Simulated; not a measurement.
# The substitutional impurity C_N in GaN (F-43m) at charge −1, part 2 of 2

Wanted: the geometry of C_N at charge −1 in GaN (F-43m), and the states that it brings. We take a cell of 54 host atoms with 1 N taken out and 1 C put in.

Plane-wave PAW DFT, r2SCAN; relaxation and single points of a defect supercell at fixed charge in a uniform background.

So far: Starting point; Geometry, r2SCAN.

### Step 3. Single point on the relaxed structure

Level of this step: plane-wave PAW DFT, r2SCAN; single point of a charged defect supercell on the structure relaxed with r2SCAN; PAW set soft_1.

This run also reports how far each state near the gap is spread.

File qm1.point/input.yaml:

```yaml
crystal:
  checkpoint: "../qm1.relax.run"
  host: checkpoint
total_charge: -1
basis:
  ecutwfc: 500
  xc_grid: 2
hamiltonian:
  xc: r2scan
  pseudopotentials: { kind: paw, paw: { folder: soft_1 } }
kpoints:
  mp_grid: { grid: [2, 2, 2], shift: [0.5, 0.5, 0.5] }
scf:
  occupations: { method: fermi_dirac, width: 0.01 }
  max_iter: 60
output:
  forces: true
  eigenvalues: true
  charged_corrections:
    epsilon: 6.0
    static_epsilon: 10.56
    defect_position: [0.416667, 0.416667, 0.416667]
  eigenstates: { localisation: true }
  populations: true
  band_densities: [{ bands: [v1, v1] }, { bands: [c1, c1] }]
  write_density: true
  write_potential: true
  volumetric_format: npy
checkpoint:
  read: "../qm1.relax.run"
  write: "../qm1.point.run"
  compress: false
  write_wavefunctions: false
  write_every: 100000
```

Launch:

```sh
$ dft run input.yaml --threads 4 --pin off --max-ram 15073MiB --backend cpu --events-out ev --progress --plain --runs-dir out
```

Numbers of over 12 decimals in the logs are rounded to 6 here.

The log of the run:

```text
[...]
crystal.checkpoint: the structure is that of <dir>, a `relax` run, at its step 4: its result, under r2scan at a charge of -1 e; 54 atoms read, 0 with a starting moment; crystal.structure_sha256 for this input is
[...]
Crystal: 54 atoms, lattice volume = 614.353 Å³
Basis set: ecut = 500 eV, 15593 PW (Γ), exchange–correlation on 144×144×144 points (8 copies of the dense FFT grid, shifted against one another)
Bands: 297, of which v1, the nominal top of the filled ones, is band 243 counted from 1 (242 counted from 0)
Symmetry: 1 space group operations
[...]
k-points: 4 of 8 (time reversal used)
[...]
SCF iter   2: F=-112615.468875 eV  HF=-112615.468875 eV  |F-HF|=1.09e-9  |Δ(HF+E_count)|=   2.14e-9  Δρ=5.14e-7  dr2=1.75e-9  dr2_τ=2.80e-11  ethr=1.00e-12  ⟨swp⟩=5.0  Hψ=5090  notcnv=0
SCF 1 converged in 2 iterations: F = -112615.468875 eV  dr2 = 1.75e-9
[...]
SCF converged after 2 iterations
Free energy (F): -112615.468875 eV
[...]
Internal energy: -112615.468875 eV  (E = F + TS)
E sigma→0 (E₀):  -112615.468875 eV
Fermi energy:    11.087127 eV
[...]
--- Forces (eV/Å), atoms counted from 1 ---
  atom   1  Ga     0.00003725    -0.00287020     0.00365195
  atom   2  N     -0.00430152    -0.00185955    -0.00201759
  [... 7 atoms left out ...]
  atom  10  N      0.00015560     0.00051737     0.00462196
  [... 11 atoms left out ...]
  atom  22  N     -0.00006134     0.00406754    -0.00045034
  [... 3 atoms left out ...]
  atom  26  N      0.00180891     0.00597351    -0.00161897
  atom  27  Ga     0.01042761     0.00431640     0.00354509
  atom  28  C      0.00295715     0.00519976     0.00171101
  atom  29  Ga     0.00122130    -0.00664922     0.01204031
  [... 3 atoms left out ...]
  atom  33  Ga    -0.00527745     0.00322283    -0.00604142
  [... 6 atoms left out ...]
  atom  40  N      0.00167396     0.00093831     0.00076175
  [... 3 atoms left out ...]
  atom  44  N      0.00014432    -0.00783885     0.00309529
  atom  45  Ga     0.00608610    -0.00243776    -0.00772595
  [... 9 atoms left out ...]
  max |Σ_I F_I| component: 4.18e-3 eV/Å
--- Charged-cell corrections in eV (Makov–Payne, q = -1.000 e, ε = 6.000 of the electrons, 10.560 with the ions) ---
[...]
E_corr1          = +0.407697  (monopole, q²α_M/2εL)
  F Makov-Payne    = n/a  (the rows are of the electrons' constant alone; dft place-levels tells what screens the charge)
[...]
--- Band table (eV) ---
[...]
[... further k-points left out ...]
--- Löwdin populations: 54 sites ---
  site symbol       q [e]
     0     Ga     12.1776
     1      N      5.8164
  [... 7 atoms left out ...]
     9      N      5.8162
  [... 11 atoms left out ...]
    21      N      5.8162
  [... 3 atoms left out ...]
    25      N      5.8162
    26     Ga     12.2417
    27      C      4.9445
    28     Ga     12.2416
  [... 3 atoms left out ...]
    32     Ga     12.2416
  [... 6 atoms left out ...]
    39      N      5.8163
  [... 3 atoms left out ...]
    43      N      5.8163
    44     Ga     12.2416
  [... 9 atoms left out ...]
  spilling = 0.001651 (of n_electrons = 486.000000)
--- Band densities, each state counted as filled ---
  window                                       electrons  max residual (eV)  cut levels
  bands: [v1, v1]                               2.000000             3.3e-9           1
  bands: [c1, c1]                               2.000000             7.6e-6           0
```

The job ended after 55 s (4 threads of Arm Neoverse V1, shared host; peak memory 4.3 GiB; 3.6 min of CPU time).

From eigenstates.tsv, first k-point; energies on the run's zero. The participation number counts the atoms that a state is spread over, of 54; bands count from 0.

| spin | band | energy (eV) | occupation | participation | largest share on | share |
| --- | --- | --- | --- | --- | --- | --- |
| both | 237 | 8.803 | 2.00 | 28.9 | N54 | 0.07 |
| both | 238 | 9.115 | 2.00 | 28.6 | C28 | 0.06 |
| both | 239 | 9.115 | 2.00 | 28.6 | C28 | 0.06 |
| both | 240 | 9.356 | 2.00 | 7.0 | C28 | 0.33 |
| both | 241 | 9.815 | 2.00 | 9.2 | C28 | 0.27 |
| both | 242 | 9.816 | 2.00 | 9.2 | C28 | 0.27 |
| both | 243 | 12.352 | 0.00 | 52.4 | N18 | 0.02 |
| both | 244 | 14.047 | 0.00 | 50.8 | Ga15 | 0.03 |
| both | 245 | 14.048 | 0.00 | 50.8 | Ga11 | 0.03 |
| both | 246 | 14.059 | 0.00 | 52.3 | Ga1 | 0.03 |
| both | 247 | 14.112 | 0.00 | 48.7 | Ga53 | 0.03 |

Under r2SCAN at the first k-point of a 2×2×2 shifted mesh, the highest filled state is spread over 9 of 54 atoms, and the lowest empty one, 2.54 eV above it, is spread over 52 of 54 atoms.

Valence electrons by atom (Löwdin), nearest atoms first, with the excess over far atoms of the same element, which can also hold differences between inequivalent host sites (the log counts sites from 0):

| atom | distance from the centre (Å) | electrons | excess |
| --- | --- | --- | --- |
| C28 | 0.01 | 4.944 | - |
| Ga27 | 1.91 | 12.242 | 0.063 |
| Ga45 | 1.92 | 12.242 | 0.063 |
| Ga29 | 1.92 | 12.242 | 0.063 |
| Ga33 | 1.92 | 12.242 | 0.063 |
| N22 | 3.19 | 5.816 | 0.001 |
| N26 | 3.19 | 5.816 | 0.001 |
| N10 | 3.19 | 5.816 | 0.001 |

Smooth density of the highest filled band in the ac plane at fractional y = 0.417, through the centre, with atoms of N and C within 0.45 Å of it.

Ten steps, logarithmic in the rise over the least value, from '_' (0.00 Å⁻³) to '@' (0.26 Å⁻³), each cell a mean:
```
________..____________..::::..__________..--====::..__
....______________....____..______________....::......
--::..__________..::::..__________________________::--
**++--__________..--==--..________..::::..________::==
##%%**..__________--++++--________..--==--________::==
++##****==::..____..--==::__________::==--::..______::
..::##@@##==..____..--****--__________..--==--..______
__..==****==......__..--==--..__________..----..______
____..----::..::----..__..::..____________......______
____________::--======::______________________________
____________::++******==::____________________________
::..________::++##%%%%**--..______..::..__________..::
====::..____::==**@@@@%%++--::..__::==++::::..____..::
==**==++--..__::==##@@@@##**==--..__==**++++--::....::
::----**++::____::==++%%@@@@##++--....----++++--..__..
____..--==::..____..--**%%%%##**==::____..::----::____
________....________..==++****++==--..______......____
______________________..--======--::..________________
________________......____..::......::::..____________
::::..__________..----::__________--++++--..________..
::==::__________..==**++::______..--**%%##::__________
..----::..________..==++::________::++%%##==--..______
____::==--..________::++++::________..::**%%**==::____
____..::::..________::==++--..________..==****++--..__
```
Columns run along a (9.5 Å), rows up along c (9.5 Å). Atoms in or near the plane, at fractional coordinates: N at (0.08, 0.08), N at (0.08, 0.42), N at (0.08, 0.75), N at (0.42, 0.08), C at (0.42, 0.42), N at (0.42, 0.75), N at (0.75, 0.08), N at (0.75, 0.42), N at (0.75, 0.75).

Smooth density of the lowest empty band in the ac plane at fractional y = 0.417, through the centre, with atoms of N and C within 0.45 Å of it.

Values in units of 1e-2 Å⁻³, 13 rows by 16 columns, each cell a mean:
```
0.3 0.1 0.1 0.1 0.3 0.2 0.1 0.1 0.1 0.3 0.5 0.3 0.1 0.1 0.0 0.2
0.2 0.1 0.2 0.2 0.1 0.1 0.1 0.0 0.1 0.1 0.1 0.2 0.1 0.1 0.1 0.1
1.9 2.1 0.3 0.2 0.1 0.6 2.4 1.0 0.1 0.1 0.3 2.4 1.7 0.1 0.1 0.1
0.7 2.4 1.0 0.1 0.2 0.2 1.5 2.3 0.3 0.3 0.2 1.4 3.5 0.8 0.2 0.3
0.4 0.2 0.2 0.1 0.1 0.1 0.1 0.2 0.1 0.3 0.6 0.3 0.3 0.2 0.2 0.5
0.3 0.2 0.1 0.0 0.0 0.1 0.1 0.0 0.1 0.2 0.3 0.2 0.1 0.1 0.1 0.2
1.1 1.0 0.1 0.0 0.0 0.5 0.7 0.2 0.0 0.0 0.2 1.2 0.7 0.1 0.1 0.1
1.4 3.1 0.9 0.0 0.0 0.4 1.1 1.0 0.2 0.0 0.1 1.5 3.1 0.7 0.0 0.1
0.2 0.6 0.6 0.1 0.1 0.1 0.3 0.6 0.3 0.1 0.1 0.2 0.8 0.5 0.1 0.3
0.3 0.2 0.1 0.2 0.2 0.1 0.0 0.0 0.0 0.0 0.1 0.2 0.2 0.1 0.2 0.3
0.5 0.4 0.1 0.2 0.1 0.2 0.3 0.1 0.0 0.0 0.1 0.3 0.2 0.2 0.2 0.1
1.7 3.6 0.9 0.1 0.1 0.6 2.5 1.4 0.1 0.2 0.2 1.8 2.1 0.3 0.2 0.1
0.3 2.0 1.5 0.1 0.3 0.2 1.2 2.2 0.3 0.3 0.3 0.6 2.5 0.9 0.1 0.3
```
Columns run along a (9.5 Å), rows up along c (9.5 Å). Atoms in or near the plane, at fractional coordinates: N at (0.08, 0.08), N at (0.08, 0.42), N at (0.08, 0.75), N at (0.42, 0.08), C at (0.42, 0.42), N at (0.42, 0.75), N at (0.75, 0.08), N at (0.75, 0.42), N at (0.75, 0.75).

Valence density in the ac plane at fractional y = 0.417, through the centre, with atoms of N and C within 0.45 Å of it. It is the smooth field of the valence electrons, not physical close to the nuclei.

Values in e/Å³, 13 rows by 16 columns, each cell a mean:
```
0.7 0.3 0.3 0.3 0.6 0.9 0.4 0.3 0.3 0.4 1.0 0.5 0.3 0.3 0.3 0.9
0.7 0.4 0.1 0.1 0.2 0.6 0.6 0.2 0.1 0.1 0.5 0.6 0.3 0.1 0.1 0.3
1.9 2.4 0.7 0.1 0.2 1.1 2.6 1.3 0.2 0.1 0.6 2.3 1.8 0.4 0.1 0.4
1.2 2.8 1.9 0.5 0.4 0.7 2.4 2.6 0.8 0.4 0.5 1.8 2.9 1.3 0.4 0.4
0.7 0.5 0.6 0.4 0.8 0.9 0.5 0.6 0.5 0.6 1.1 0.5 0.6 0.5 0.4 1.1
0.6 0.3 0.1 0.1 0.3 0.7 0.4 0.2 0.1 0.2 0.5 0.5 0.2 0.1 0.1 0.4
1.4 1.4 0.3 0.1 0.2 0.8 1.2 0.5 0.1 0.1 0.6 1.7 1.1 0.2 0.1 0.4
1.7 3.3 1.7 0.4 0.3 0.8 1.6 1.5 0.6 0.3 0.5 2.3 3.1 1.1 0.3 0.4
0.7 1.2 1.1 0.5 0.8 0.9 0.8 0.9 0.7 0.7 0.9 0.7 1.3 0.9 0.5 0.9
0.6 0.3 0.2 0.2 0.4 0.8 0.4 0.2 0.2 0.3 0.8 0.4 0.2 0.2 0.2 0.6
0.9 0.7 0.2 0.1 0.2 0.7 0.9 0.3 0.1 0.1 0.5 1.0 0.5 0.1 0.1 0.3
1.9 3.0 1.3 0.2 0.2 1.1 3.1 1.9 0.4 0.2 0.6 2.6 2.6 0.7 0.2 0.3
0.8 2.0 1.7 0.6 0.6 0.7 1.7 2.2 0.8 0.6 0.6 1.2 2.3 1.3 0.5 0.6
```
Columns run along a (9.5 Å), rows up along c (9.5 Å). Atoms in or near the plane, at fractional coordinates: N at (0.08, 0.08), N at (0.08, 0.42), N at (0.08, 0.75), N at (0.42, 0.08), C at (0.42, 0.42), N at (0.42, 0.75), N at (0.75, 0.08), N at (0.75, 0.42), N at (0.75, 0.75).

From the caveats of place-levels on the r2SCAN run of this state at a 2×2×2 shifted mesh, each cut to its opening words:

- charge −1: it parts from the run at its places by a charge that spreads by about 1.6 Å along one vector (1.3 Å or more is wide), by its potential at epsilon 6, taken for [...]
- charge −1: its alignment with the host at atomic sites is doubtful: the mean over the far sites moves by +0.1254 eV from their farther parts to their nearer, more than [...]

### Step 4. Summary of results

| Item | Value |
| --- | --- |
| charge | −1 |
| total moment | none, the run has no spin polarisation |
| energy gained in the first finished relaxation of this state as set up | 1.24 eV, from the randomly displaced start |
| largest displacement from the ideal sites | 0.03 Å |
| neighbours of C28 | Ga 1.92, Ga 1.92, Ga 1.92, Ga 1.92, N 3.20, N 3.20, N 3.20, N 3.20, N 3.20, N 3.20, N 3.20, N 3.20, N 3.20, N 3.20 Å |
| move of C28 off its site | 0.00 Å |
| highest filled state at the first k-point | spread over 9 of 54 atoms |
| lowest empty state at the first k-point | 2.54 eV above it, spread over 52 of 54 atoms |

What this shows: At charge −1 the cell relaxes by 1.24 eV from its start (a figure that depends in part on that start) in its first finished relaxation; after the last one (r2SCAN) atoms stand up to 0.03 Å from the ideal sites; at the first k-point the highest filled state is spread over 9 of 54 atoms and the lowest empty one lies 2.54 eV above it. place-levels (r2SCAN) holds charge −1 at 0 μB, and puts (0/−1) at 0.52 eV above the valence top, with a gap of 2.17 eV. The energy fell by 1.237 eV from the randomly displaced start; against the sites as typed, Ga27 ends farthest off, by 0.03 Å, once the mean shift is taken out. Against a neutral run at the same places, place-levels reads the difference in charge as wide (1.64 Å where it is widest against the cell, wide from 1.35 Å); the carrier so read can be that of either run. What this leaves open: r2SCAN makes the gap too small and tends to spread out bound carriers.

[Logs are printed without paths, hosts, clocks, repeated set-up lines and the standing remarks that a program may print on its own settings, such as how far it seeks lower states.]

[Hosts, paths, dates, database ids (printed as entryN), source tags and the programs' standing remarks are cut or masked in the printed files.]

[A defect's name tells the site on which it was built; relaxed atoms can leave that site.]

[For some hosts the program warned that the k-mesh of the response run may be too coarse for force constants and the static dielectric constant; such warnings are not shown here.]
